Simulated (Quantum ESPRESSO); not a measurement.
# MnGaGe: energy over the lowest, antiferro +- against volume, fitted and tested on a withheld row

System: MnGaGe, 2 Mn, 2 Ga and 2 Ge in the cell, space group P4/nmm. From the study “How volume moves the moments of MnGaGe”.

Method: PBE; plane waves with GBRV 1.5 PBE potentials (Quantum ESPRESSO 7.5). Settings shared by all rows: cutoff 544.23 eV, 8×8×8 k-mesh, fermi-dirac occupations, smearing width 0.05 eV.

The table, with one value held back:

```csv
volume (factor),"energy over the lowest, antiferro +- (meV an atom)"
0.92,81.41
0.96,45.26
1,?
1.04,23.81
1.08,31.75
```

What energy over the lowest, antiferro +- should the row at volume = 1 factor hold? Fit a suitable law to the other rows.

**Law.** Energy against volume follows the Birch–Murnaghan form, which is a polynomial in the Eulerian strain: second order (which fixes B′ at 4), a parabola in t = (V/1)^(−2/3) − 1. In symbols, E = c0 + c1 t + c2 t², with energy over the lowest, antiferro +- in meV an atom.

**Fit.** Least squares on 4 rows gives c0 = 27.2625, c1 = 392.205 and c2 = 9682.91.

```csv
volume (factor),t,computed,fit,computed − fit
0.92,0.057162,81.41,81.320,0.090
0.96,0.027588,45.26,45.453,-0.193
1.04,-0.025808,23.81,23.590,0.220
1.08,-0.050013,31.75,31.867,-0.117
```

The slope vanishes at t = -0.02025, so the minimum lies at V = 1 × (1 + t)^(−3/2) = 1.031. That is the minimum of this magnetic state alone.

Shape and fractional positions are held, so this modulus can lie above that of a cell free to relax.

**Prediction.** At volume = 1 factor, t = 0, so the law predicts 27.262 meV an atom. The computed value is 27.33 meV an atom, 0.067 above the prediction. The row lies between fitted rows, so this is an interpolation.

Wall times in the study that this comes from, which may hold more runs than are used here (Quantum ESPRESSO's pw.x, SCF, MnGaGe, 6 atoms, k-mesh 8×8×8, cutoff 544.2 eV), all on 4 MPI ranks of Intel Xeon at 2.70GHz, shared host:

| level | runs | wall time |
| --- | --- | --- |
| PBE, spin-polarised | 10 | 2.5 to 4.1 min each |
| PBE | 5 | 75 to 95 s each |

[Logs and program files are shortened in this print: banners, set-up blocks, solver, clock and traceback lines can be left out without a mark of their own.]

[Logs are printed without paths, hosts, clocks, repeated set-up lines and the standing remarks that a program may print on its own settings, such as how far it seeks lower states.]

[Hosts, paths, dates, database ids (printed as entryN), source tags and the programs' standing remarks are cut or masked in the printed files.]

[Where a cell is said to come from a database of computed structures, the database is the Materials Project.]
